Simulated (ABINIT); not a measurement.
Two runs on BaH2 (P6_3/mmc).

Symmetry: P6_3/mmc, No. 194, hexagonal system. Conventional cell: a = 4.462 Å, b = 4.462 Å, c = 6.055 Å, α = 90.00°, β = 90.00°, γ = 120.00°. Nearest to Ba lie 11 H at 2.58 to 3.03 Å. H has 5 Ba at 2.58 to 3.03 Å and 6 H at 2.99 Å nearest. Nearest to H lie 6 Ba at 2.99 Å and 8 H at 2.99 to 3.03 Å. Farther neighbours are not listed.

```xyz
6
Lattice="4.4620 0.0000 0.0000 -2.2310 3.8642 0.0000 0.0000 0.0000 6.0553" Properties=species:S:1:pos:R:3 pbc="T T T"
Ba    2.2310    1.2881    4.5415
Ba    0.0000    2.5762    1.5138
H     0.0000    2.5762    4.5415
H     2.2310    1.2881    1.5138
H     0.0000    0.0000    3.0276
H     0.0000    0.0000    0.0000
```

The cell and positions are those that the Materials Project relaxed with its own functionals (PBE, PBE+U or r2SCAN), kept fixed. Spin-orbit coupling is left out unless a run names it.

The first (ABINIT, G0W0 on PBEsol, norm-conserving files, 3×3×2 mesh, 133 bands, screening to 108.8 eV, Godby-Needs plasmon pole) moved the gap on the mesh from 1.47 eV to 2.99 eV.

Q: What gap does the second give (ABINIT, self-consistent COHSEX on PBEsol, norm-conserving files, 3×3×2 mesh, 133 bands, screening to 108.8 eV, static, carried to self-consistency)?

4.14 eV, that is +1.15 eV from the first. The static self-energy lacks the factor Z, and iterating it weakens the screening, so it overshoots.

The 3×3×2 mesh is coarse for this cell, which bears on the long-range parts of exchange and screening.

In the updated screening the q = 0 part is built from Kohn-Sham bands under a rigid shift, the other q from the quasiparticle levels.

Wall times in the study that this comes from, which may hold more runs than are used here (ABINIT, PBEsol, BaH2, 6 atoms, cutoff 32 Ha), all on 4 MPI ranks of Intel Xeon Platinum 8488C (Sapphire Rapids), shared host:

| run | k-mesh | bands | screening cutoff | frequencies | runs | wall time |
| --- | --- | --- | --- | --- | --- | --- |
| SCF | 6×6×4 | – | – | – | 1 | 20 s |
| states at fixed density | 3×3×2 | 145 | – | – | 1 | 59 s |
| screening | 3×3×2 | 133 | 4 Ha | plasmon pole | 1 | 23 s |
| G0W0 self-energy | 3×3×2 | 133 | 4 Ha | plasmon pole | 1 | 9.9 s |
| self-consistent COHSEX self-energy, one cycle | 3×3×2 | 133 | 4 Ha | – | 8 | 14 to 17 s each |
| screening, one cycle | 3×3×2 | 133 | 4 Ha | – | 14 | 9.8 to 17 s each |

Each time is that of one step. Some steps read the files of earlier runs, which need not all be listed here.

[Paths, hosts, dates, memory and timing lines, banners, echoed tables and standing remarks are left out of the program output.]

[Logs are printed without paths, hosts, clocks, repeated set-up lines and the standing remarks that a program may print on its own settings, such as how far it seeks lower states.]

[Runs of the session that timed out or met a known fault of the program may be left out.]

[Hosts, paths, dates, database ids (printed as entryN), source tags and the programs' standing remarks are cut or masked in the printed files.]

[G0W0 gaps are taken among the corrected bands and points alone; a level outside them can change the order at an edge.]

[Where the unnamed code stands beside ABINIT at settings called matched, ABINIT's density can come from a denser mesh and the files from another edition; pairs whose starting gaps differed by over 0.03 eV were left out, so agreement reads better than it is.]
